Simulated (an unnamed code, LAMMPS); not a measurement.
# Glassy 64SiO2-25B2O3-6MgO-6Na2O (mol %) (124 atoms): a short ab initio trajectory

Aim: follow glassy 64SiO2-25B2O3-6MgO-6Na2O (mol %) (124 atoms) for a short time with forces from DFT, then look at structure and electrons in the last frame.

Main program and level: unnamed code; Kohn-Sham DFT, LDA, PAW (set soft_2), plane waves.

**1. The starting structure**

The cell holds 124 atoms: 23 Si, 18 B, 2 Mg, 4 Na and 77 O. Its edges and angles: a = 11.613 Å, b = 11.613 Å, c = 11.613 Å, α = 90.0°, β = 90.0°, γ = 90.0°. 124 atoms (23 Si, 18 B, 2 Mg, 4 Na, 77 O) placed at random at 2.19 g/cm³, melted at 3000 K for 20 ps at fixed volume with the Buckingham and Coulomb pair potential of Guillot and Sator (Geochim. Cosmochim. Acta 71, 1249 (2007)) with the boron terms of Wang et al. (J. Non-Cryst. Solids 498, 294 (2018)). Quenched from 3000 K to 300 K at 50 K/ps and fixed volume, held 10 ps at zero pressure, then minimised at fixed cell.

Limits known from the start: The quench rate of 50 K/ps far exceeds what a furnace or splat quench reaches, so expect more defects and frozen-in strain than in a real sample. The network of bonds at the start is that of the classical potential that made the cell. The Brillouin zone is sampled at Γ only, in a cell whose shortest periodic width is 12 Å.

**2. How the cell was made**

A classical potential supplies the starting structure, since it reaches far longer times than DFT.

This step: classical MD, Buckingham and Coulomb pair potential of Guillot and Sator (Geochim. Cosmochim. Acta 71, 1249 (2007)) with the boron terms of Wang et al. (J. Non-Cryst. Solids 498, 294 (2018)) (LAMMPS 22 Jul 2025 - Update 4).

Contents of in.lmp:

```
# melt-quench of Si23B18Mg2Na4O77
units metal
atom_style charge
boundary p p p
region box block 0 11.8922 0 11.8922 0 11.8922
create_box 5 box
mass 1 28.0850   # Si
mass 2 10.8100   # B
mass 3 24.3050   # Mg
mass 4 22.9898   # Na
mass 5 15.9990   # O
create_atoms 1 random 23 679454 NULL overlap 1.5 maxtry 2000
create_atoms 2 random 18 679461 NULL overlap 1.5 maxtry 2000
create_atoms 3 random 2 679468 NULL overlap 1.5 maxtry 2000
create_atoms 4 random 4 679475 NULL overlap 1.5 maxtry 2000
create_atoms 5 random 77 679482 NULL overlap 1.5 maxtry 2000
pair_style buck/coul/long 9.0
pair_coeff * * 0.0 1.0 0.0
pair_coeff 1 5 50306.10 0.161 46.2978   # Si-O
pair_coeff 2 5 206941.81 0.124 35.0018   # B-O
pair_coeff 3 5 32652.64 0.178 27.281   # Mg-O
pair_coeff 4 5 120303.80 0.17 0   # Na-O
pair_coeff 5 5 9022.79 0.265 85.0921   # O-O
pair_coeff 2 2 484.40 0.35 0.0   # B-B
pair_coeff 1 2 337.70 0.29 0.0   # Si-B
set type 1 charge 1.89
set type 2 charge 1.4175
set type 3 charge 0.945
set type 4 charge 0.4725
set type 5 charge -0.945
kspace_style pppm 1.0e-4
neigh_modify delay 0 every 1 check yes
thermo_style custom step time temp pe press density
thermo_modify norm yes
# [... 20 lines left out ...]
thermo 3333
fix md all npt temp 300 300 0.1 iso 0 0 1
run 10000 post no
unfix md
thermo 100
min_style cg
minimize 0 1e-3 2000 20000
write_dump all custom glass.dump id type xs ys zs modify sort id
```

Launch:

```bash
$ lmp -in in.lmp -log none -nocite
```

Numbers of over 12 decimals in the logs are rounded to 6 here.

Output:

```text
LAMMPS (22 Jul 2025 - Update 4)
Created orthogonal box = (0 0 0) to (11.8922 11.8922 11.8922)
Created 23 atoms
Created 18 atoms
Created 2 atoms
Created 4 atoms
Created 77 atoms
PPPM initialization ...
  G vector (1/distance) = 0.32714876
  grid = 10 10 10
  estimated relative force accuracy = 6.6900491e-05
   Step          Time           Temp          PotEng         Press         Density
         0   0              0              2.1602356      1254235.8      2.1849887
       100   0.1            0             -11.075117     -27996.189      2.1849887
       113   0.113          0             -11.112995     -26071.823      2.1849887
[... 40 lines left out ...]
     83325   83.325         299.29721     -11.343925     -293.43091      2.3668044
     85000   85             266.73298     -11.337995     -8271.7718      2.3464657
   Step          Time           Temp          PotEng         Press         Density
     85000   85             266.73298     -11.337987     -8265.6424      2.3464657
     85071   85.071         266.73298     -11.377497     -8347.9807      2.3464657
Minimization stats:
  Stopping criterion = linesearch alpha is zero
  Energy initial, next-to-last, final =
     -11.3379870584237  -11.3774965656008  -11.3774965656008
  Force two-norm initial, final = 19.38077 0.1940635
  Iterations, force evaluations = 71 167
```

**3. Single point at the start**

The forces at the start show how far the geometry lies from a minimum of this functional.

Contents of input.yaml:

```yaml
crystal:
  lattice:
    - [11.6129, 0.0, 0.0]
    - [0.0, 11.6129, 0.0]
    - [0.0, 0.0, 11.6129]
  atoms:
    - { symbol: Si, position: [0.67782, 0.36678, 0.46222] }
    - { symbol: Si, position: [0.08769, 0.86064, 0.87359] }
    - { symbol: Si, position: [0.89076, 0.44594, 0.19982] }
    - { symbol: Si, position: [0.02744, 0.70557, 0.05053] }
    - { symbol: Si, position: [0.4297, 0.72272, 0.45819] }
    - { symbol: Si, position: [0.67289, 0.82693, 0.88445] }
    - { symbol: Si, position: [0.50294, 0.68718, 0.77274] }
    - { symbol: Si, position: [0.09998, 0.50282, 0.58146] }
    - { symbol: Si, position: [0.33912, 0.4392, 0.89955] }
    - { symbol: Si, position: [0.02767, 0.07481, 0.53178] }
    - { symbol: Si, position: [0.4038, 0.38998, 0.16526] }
    - { symbol: Si, position: [0.18154, 0.76842, 0.3467] }
    - { symbol: Si, position: [0.11558, 0.34118, 0.80259] }
    - { symbol: Si, position: [0.4155, 0.0908, 0.77042] }
    - { symbol: Si, position: [0.82013, 0.68131, 0.23271] }
    - { symbol: Si, position: [0.82678, 0.19949, 0.62497] }
    - { symbol: Si, position: [0.22974, 0.96825, 0.17822] }
    - { symbol: Si, position: [0.2437, 0.66015, 0.75867] }
    - { symbol: Si, position: [0.46708, 0.03496, 0.29624] }
    - { symbol: Si, position: [0.11789, 0.50068, 0.32604] }
    - { symbol: Si, position: [0.8499, 0.58168, 0.47693] }
    - { symbol: Si, position: [0.56526, 0.78812, 0.22401] }
    - { symbol: Si, position: [0.52282, 0.95272, 0.55163] }
    - { symbol: B, position: [0.76233, 0.9557, 0.60623] }
    - { symbol: B, position: [0.94234, 0.43918, 0.95208] }
    - { symbol: B, position: [0.86988, 0.96097, 0.85457] }
    - { symbol: B, position: [0.8826, 0.98005, 0.18648] }
    - { symbol: B, position: [0.5387, 0.31423, 0.82504] }
    - { symbol: B, position: [0.77618, 0.34799, 0.82197] }
    - { symbol: B, position: [0.48389, 0.76355, 0.99951] }
    - { symbol: B, position: [0.34692, 0.9406, 0.96514] }
    - { symbol: B, position: [0.52668, 0.53432, 0.58242] }
    [... 86 atom lines left out ...]
    - { symbol: O, position: [0.27993, 0.55667, 0.84893] }
    - { symbol: O, position: [0.91316, 0.91724, 0.28495] }
    - { symbol: O, position: [0.40678, 0.49321, 0.2578] }
    - { symbol: O, position: [0.49569, 0.72647, 0.11774] }
    - { symbol: O, position: [0.09772, 0.39681, 0.6747] }
    - { symbol: O, position: [0.12378, 0.24001, 0.27341] }
kpoints:
  mp_grid: { grid: [1, 1, 1] }
hamiltonian:
  xc: lda
scf:
  occupations: { method: fixed }
output:
  forces: true
```

Launch:

```bash
$ dft run input.yaml --threads 4 --pin off --max-ram 8192MiB --backend cpu --events-out ev --progress --plain --runs-dir out
```

Output:

```text
Engine: dft, aarch64-unknown-linux-gnu
Pseudopotentials: kind: paw
Pseudopotential: Si, paw, valence charge 4, recommended cutoff 420 eV (normal), Si.paw
Pseudopotential: B, paw, valence charge 3, recommended cutoff 420 eV (normal), B.paw
Pseudopotential: Mg, paw, valence charge 10, recommended cutoff 420 eV (normal), Mg.paw
Pseudopotential: Na, paw, valence charge 9, recommended cutoff 420 eV (normal), Na.paw
Pseudopotential: O, paw, valence charge 6, recommended cutoff 420 eV (normal), O.paw
Functional definition: SPW92
  exchange = slater_x
  correlation = pw_c
Crystal: 124 atoms, lattice volume = 1566.109 Å³
Basis set: ecut = 420 eV, 30647 PW (Γ)
Bands: 456, of which v1, the nominal top of the filled ones, is band 332 counted from 1 (331 counted from 0)
Symmetry: 1 space group operations
Space group: P1 (ITA 1), of the structure as read, at distance tolerance 1.2e-4 Å
k-points: 1
Non-local potential: Si, projectors of the file, l = 0: 2, l = 1: 2, l = 2: 2
Non-local potential: B, projectors of the file, l = 0: 2, l = 1: 2, l = 2: 1
Non-local potential: Mg, projectors of the file, l = 0: 3, l = 1: 2, l = 2: 1
Non-local potential: Na, projectors of the file, l = 0: 3, l = 1: 2, l = 2: 1
Non-local potential: O, projectors of the file, l = 0: 2, l = 1: 2, l = 2: 1
PAW form: soft (Blöchl's): semilocal exchange-correlation on the pseudo side does not see the compensation charge
PAW frozen core: Si, regenerated for the run's functional, and the local potential with it (the file was generated under x = pbe(κ = 0.804, μ = 0.219515), c = pbe(β = 0.066725))
PAW frozen core: B, regenerated for the run's functional, and the local potential with it (the file was generated under x = pbe(κ = 0.804, μ = 0.219515), c = pbe(β = 0.066725))
PAW frozen core: Mg, regenerated for the run's functional, and the local potential with it (the file was generated under x = pbe(κ = 0.804, μ = 0.219515), c = pbe(β = 0.066725))
PAW frozen core: Na, regenerated for the run's functional, and the local potential with it (the file was generated under x = pbe(κ = 0.804, μ = 0.219515), c = pbe(β = 0.066725))
PAW frozen core: O, regenerated for the run's functional, and the local potential with it (the file was generated under x = pbe(κ = 0.804, μ = 0.219515), c = pbe(β = 0.066725))
PAW one-centre angular grid: Si, 110 points (default); XC on 64 Gauss nodes
PAW one-centre angular grid: B, 110 points (default); XC on 64 Gauss nodes
PAW one-centre angular grid: Mg, 110 points (default); XC on 64 Gauss nodes
PAW one-centre angular grid: Na, 110 points (default); XC on 64 Gauss nodes
PAW one-centre angular grid: O, 110 points (default); XC on 64 Gauss nodes
Initial density: superposition of atomic densities (neutral atoms: chi_scale 0, normalization atom), corrected by the library's trained network
Initial wavefunctions: pseudopotential atomic-orbital guess
Functional: x = slater, c = lda
SCF iter   1: F=—  HF=-69239.989021 eV  |F-HF|=—  |Δ(HF+E_count)|=         —  Δρ=1.36e-2  dr2=2.65e0  ethr=1.77e-3  ⟨swp⟩=5.0  Hψ=1563  notcnv=0  defer=122
preconditioner: auto → Resta (q_TF=auto, 2.365 Å⁻¹)  ε∞=3.1  [insulator: Δε(μ)=2.960 eV  Ē_g=16.518 eV  n_scr=364 (ndim 8)  ℏωp=23.7 eV  f_vac=0.183  ε∞_Penn≈3.1]
SCF iter   2: F=—  HF=-69239.226185 eV  |F-HF|=—  |Δ(HF+E_count)|=   7.63e-1  Δρ=3.78e-3  dr2=1.18e-1  ethr=3.99e-4  ⟨swp⟩=2.0  Hψ=697  notcnv=0  defer=122
SCF iter   3: F=—  HF=-69239.194949 eV  |F-HF|=—  |Δ(HF+E_count)|=   3.12e-2  Δρ=1.72e-3  dr2=4.04e-2  ethr=1.78e-5  ⟨swp⟩=3.0  Hψ=575  notcnv=0  defer=101
automatic band count: iteration 3 solves 435 bands in place of 456: the levels show a gap, and the empty bands left out lie too high to hold charge; the band table lists the bands solved (type scf.n_extra_bands for more)
SCF iter   4: F=—  HF=-69239.183443 eV  |F-HF|=—  |Δ(HF+E_count)|=   1.15e-2  Δρ=5.89e-4  dr2=5.08e-3  ethr=6.09e-6  ⟨swp⟩=3.0  Hψ=574  notcnv=0  defer=101
SCF iter   5: F=—  HF=-69239.182555 eV  |F-HF|=—  |Δ(HF+E_count)|=   8.88e-4  Δρ=2.18e-4  dr2=7.91e-4  ethr=7.66e-7  ⟨swp⟩=3.0  Hψ=764  notcnv=0  defer=101
SCF iter   6: F=—  HF=-69239.182573 eV  |F-HF|=—  |Δ(HF+E_count)|=   1.79e-5  Δρ=8.25e-5  dr2=1.22e-4  ethr=1.19e-7  ⟨swp⟩=3.0  Hψ=572  notcnv=0  defer=101
SCF iter   7: F=—  HF=-69239.182604 eV  |F-HF|=—  |Δ(HF+E_count)|=   3.07e-5  Δρ=3.94e-5  dr2=2.36e-5  ethr=1.84e-8  ⟨swp⟩=3.0  Hψ=657  notcnv=0  defer=101
SCF iter   8: F=—  HF=-69239.182640 eV  |F-HF|=—  |Δ(HF+E_count)|=   3.60e-5  Δρ=1.01e-5  dr2=2.11e-6  ethr=3.55e-9  ⟨swp⟩=2.0  Hψ=650  notcnv=0  defer=100
SCF iter   9: F=—  HF=-69239.182642 eV  |F-HF|=—  |Δ(HF+E_count)|=   1.84e-6  Δρ=5.29e-6  dr2=4.56e-7  ethr=3.18e-10  ⟨swp⟩=2.0  Hψ=571  notcnv=0  defer=100
SCF iter  10: F=—  HF=-69239.182642 eV  |F-HF|=—  |Δ(HF+E_count)|=   1.50e-7  Δρ=2.89e-6  dr2=1.20e-7  ethr=1.51e-11  ⟨swp⟩=5.0  Hψ=1658  notcnv=0
SCF iter  11: F=-69239.182642 eV  HF=-69239.182642 eV  |F-HF|=5.21e-9  |Δ(HF+E_count)|=   1.42e-8  Δρ=7.20e-7  dr2=1.06e-8  ethr=1.51e-11  ⟨swp⟩=5.0  Hψ=1337  notcnv=0
SCF 1 converged in 11 iterations: F = -69239.182642 eV  dr2 = 1.06e-8
  greatest PAW one-centre occupation: 1.000 electrons in one spin orbital (limit 2), on the Mg atom at site 41 (counted from 0), in its partial waves of l = 1
SCF converged after 11 iterations
Free energy (F): -69239.182642 eV
Harris-Foulkes:  -69239.182642 eV  (|F-HF|=5.21e-9)
Internal energy: -69239.182642 eV  (E = F + TS)
E sigma→0 (E₀):  -69239.182642 eV
Fermi energy:    3.819826 eV
--- Per-component energies (eV) ---
  E_band       = -4741.625048
  E_kinetic    = 16082.254578
  E_local      = -54399.090275  (includes V_loc(G=0)·N_el)
  E_nonlocal   = 5293.128003
  E_hartree    = 20367.949060
  E_xc         = -7602.817390
  E_vxc        = -9191.982520  (∫ρ·V_xc dr)
  E_paw        = -25413.569417  (= ΣΔE_a)
  E_vpaw       = -3262.039787  (= ΣTr[D̂ρ^β])
  E_aug_tail   = 0.201031  (compensation charges beyond the density's cutoff)
  E_ewald      = -23578.330328
  E_core_change = 11.092097  (= ΣΔE_core)
  E_smearing   = -0.000000  (= −TS)
  E_closure    = -0.000000  (closes the sum)
  Σ components = -69239.182642   (vs F -69239.182642, Δ=0.00e0)
--- Forces (eV/Å), atoms counted from 1 ---
  atom   1  Si     0.44173297    -0.35841101    -1.23762634
  atom   2  Si    -0.62032291     0.13580319    -0.34925914
  atom   3  Si     0.49765397     0.24945330    -0.09041319
  atom   4  Si     0.31935079    -1.13487197    -0.29688918
  atom   5  Si     0.96228912     1.33231398    -0.67049886
  atom   6  Si    -0.08912891    -1.06202341     0.20982481
  atom   7  Si    -0.13120191     0.51068483     0.98936524
  atom   8  Si    -0.54612272     0.64303394     0.51273412
  atom   9  Si     0.04422498    -0.28088806    -0.89084974
  atom  10  Si     0.00434815    -0.34234580    -0.34514002
  atom  11  Si     0.09015609    -0.16509338     2.98968014
  atom  12  Si    -0.60519207     0.31078262     0.16372288
  atom  13  Si    -0.68948527     0.16813134     0.66645064
  atom  14  Si    -0.68705223    -1.04723526     0.34264503
[...]
atom 123  O      0.06911836    -0.18627645    -0.32321698
  atom 124  O     -0.57223355    -1.78395377     1.53977798
  max |Σ_I F_I| component: 1.88e-4 eV/Å
```

Run time: 18 s. Hardware: 4 threads of Arm Neoverse V2, shared host; peak memory 1.9 GiB.

In the SCF lines HF is the Harris–Foulkes energy and dr2 the Hartree energy of the density residual, in eV; the loop may stop once dr2 is under the threshold and the program's other checks hold. Hψ counts applications of the Hamiltonian.

The run gave:

```yaml
free_energy: -69239.1826 eV
free_energy_per_atom: -558.3805 eV/atom
scf_cycles: 11
r_m_s_force_component: 0.7172 eV/Å
longest_force: 4.11 eV/Å
fermi_energy: 3.82 eV
```

The r.m.s. force component of 0.72 eV/Å sets the starting point.

Length of the force by element:

```tsv
element	coordination	atoms	mean length of the force (eV/Å)	spread	least	most
B	all	18	1.74	0.966	0.145	4.11
Mg	all	2	1.06	0.345	0.713	1.40
Na	all	4	0.485	0.330	0.173	0.985
O	all	77	0.820	0.621	0.127	3.55
Si	all	23	1.11	0.548	0.486	3.00
```

(Part 1 of 3 ends here.)

[Logs are printed without paths, hosts, clocks, repeated set-up lines and the standing remarks that a program may print on its own settings, such as how far it seeks lower states.]

[Hosts, paths, dates, database ids (printed as entryN), source tags and the programs' standing remarks are cut or masked in the printed files.]
